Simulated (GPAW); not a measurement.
# GaN: plasmons and their dispersion

What would EELS show for GaN at finite q?

Program: GPAW 26.7.0. Level of theory: DFT, PBE, plane-wave PAW (GPAW data sets), scalar-relativistic, RPA, finite momentum transfer. Results are calculated unless marked as measured.

## Step 1: The structure

It takes space group F-43m (No. 216, cubic). The conventional cell has a = 4.507 Å, b = 4.507 Å, c = 4.507 Å, α = 90.00°, β = 90.00°, γ = 90.00°. Nearest to Ga lie 4 N at 1.95 Å. N has 4 Ga at 1.95 Å nearest. Farther neighbours and most contacts between anions are not listed.

Coordinates:

```
Ga N
1.0
     0.00000    2.25350    2.25350
     2.25350    0.00000    2.25350
     2.25350    2.25350    0.00000
Ga N
1 1
Direct
  0.00000 0.00000 0.00000
  0.25000 0.25000 0.25000
```

## Step 2: Loss at finite momentum

At finite momentum transfer the loss function −Im 1/ε shows plasmons and single-particle transitions.

The input, eels.py:

```python
import numpy as np
from gpaw.response.df import DielectricFunction

df = DielectricFunction('full.gpw', frequencies={'type': 'nonlinear', 'domega0': 0.03, 'omega2': 8},
                        ecut=50,
                        eta=0.15,
                        nbands=18,
                        txt='df.txt')
for i, q_c in enumerate([[0.0769230769, 0.0000000000, 0.0000000000], [0.1538461538, 0.0000000000, 0.0000000000], [0.2307692308, 0.0000000000, 0.0000000000], [0.3076923077, 0.0000000000, 0.0000000000], [0.3846153846, 0.0000000000, 0.0000000000]]):
    df.get_eels_spectrum(xc='RPA', q_c=np.array(q_c), filename=f'eels_{i}.csv')
```

Launch:

```console
OMP_NUM_THREADS=1 python eels.py
```

Numbers of over 12 decimals in the logs are rounded to 6 here.

The log of the run:

```text
Using integrator: PointIntegrator
NonLinearFrequencyDescriptor(from 0.000 to 49.084 eV, 463 points)
Nonperiodic BCs:  [False False False]
Using integrator: PointIntegrator
NonLinearFrequencyDescriptor(from 0.000 to 49.084 eV, 463 points)
Nonperiodic BCs:  [False False False]

Calculating chi0 body with:
    Ground state adapter containing:
    Number of spins: 1
    Number of kpoints: 2197
    Number of irreducible kpoints: 84
    Number of completely occupied states: 4
    Number of partially occupied states: 4

    Linear response parametrization:
    q_c: [0.0769230769, 0.0, 0.0]
    Number of frequency points: 463
    Planewave cutoff: 50.0
    Number of bands: 18
    Number of planewaves: 15
    Broadening (eta): 0.15

Integrating chi0 body.

Symmetries of q_c:
    Direct symmetries (Uq -> q): 6
    Indirect symmetries (TUq -> q): 0
In total 6 allowed symmetries.

455 groups of equivalent kpoints. 79.289941% reduction.

Integral kind: spectral function
```

Run time: 26 s. Hardware: 1 thread of Intel Xeon at 2.60GHz (Ice Lake), shared host; peak memory 0.2 GiB.

Read-outs, printed or worked out from the files:

```
centre of weight of the strongest loss peak in the window : 21.33 eV
```

The loss function −Im 1/ε(q,E) has structure finer than the step of the table below, so its rows give means over 1 eV, whole bins alone (the curve runs from 0 to 28.2 eV). Peaks (eV: height): q = 0.19 Å⁻¹ 21.5: 2.94; q = 0.37 Å⁻¹ 22.0: 2.72; q = 0.56 Å⁻¹ 22.2: 2.26; q = 0.74 Å⁻¹ 22.3: 1.84, 25.3: 1.82; q = 0.93 Å⁻¹ 22.4: 1.64, 25.4: 1.50.

The momentum lies along (-0.58, 0.58, 0.58); shown as far as the bands summed reach, 28 eV. Table of loss function −Im 1/ε(q,E) by energy loss; means over each step:

```csv
energy loss (eV),q = 0.19 Å⁻¹,q = 0.37 Å⁻¹,q = 0.56 Å⁻¹,q = 0.74 Å⁻¹,q = 0.93 Å⁻¹
1,0.00159,0.00113,8.5e-4,6.8e-4,5.6e-4
2,0.00998,0.00317,0.00195,0.00146,0.00118
3,0.0357,0.0176,0.00606,0.00321,0.00222
4,0.0464,0.0409,0.0185,0.00673,0.00428
5,0.0517,0.0504,0.0421,0.0214,0.0102
6,0.0724,0.0653,0.0589,0.0440,0.0237
7,0.109,0.103,0.0789,0.0634,0.0429
8,0.176,0.136,0.105,0.0817,0.0638
9,0.181,0.184,0.154,0.127,0.106
10,0.201,0.196,0.191,0.173,0.137
11,0.227,0.224,0.211,0.199,0.188
12,0.191,0.190,0.204,0.221,0.226
13,0.233,0.250,0.245,0.225,0.220
14,0.279,0.288,0.288,0.268,0.237
15,0.412,0.427,0.444,0.469,0.459
16,0.570,0.610,0.643,0.641,0.636
17,0.800,0.758,0.717,0.710,0.672
18,1.08,1.01,0.919,0.797,0.702
19,1.63,1.55,1.41,1.20,0.942
20,2.37,2.06,1.67,1.29,0.999
21,2.75,2.19,1.71,1.39,1.10
22,2.62,2.56,2.12,1.69,1.37
23,1.91,1.91,1.86,1.56,1.32
24,1.67,1.78,1.74,1.51,1.20
25,1.46,1.56,1.69,1.69,1.36
26,0.994,1.07,1.21,1.32,1.32
27,0.721,0.736,0.838,0.987,1.08
```

## Step 3: What came out

| Item | Value |
| --- | --- |
| centre of weight of the strongest loss peak in the window (loss at finite momentum, q = 0.19 per Å) | 21.3 eV |

What this shows: At q = 0.19 Å⁻¹ the loss function has distinct maxima near 19.8 eV and 21.4 eV. Loss at finite momentum: the centre of weight of the main loss peak, taken over the points above half height, moves from 21.3 eV at q = 0.19 Å⁻¹ to 22.9 eV at 0.74 Å⁻¹. Heights and fine structure depend on the k-mesh and the broadening typed. The window ends at 28 eV, and stronger loss can lie above it. Excitons are missing, and the PBE gap sets the onset of loss too low as a rule.

[Machine, clock and banner lines and Python warnings are left out of the logs.]

[Logs are printed without paths, hosts, clocks, repeated set-up lines and the standing remarks that a program may print on its own settings, such as how far it seeks lower states.]

[Hosts, paths, dates, database ids (printed as entryN), source tags and the programs' standing remarks are cut or masked in the printed files.]
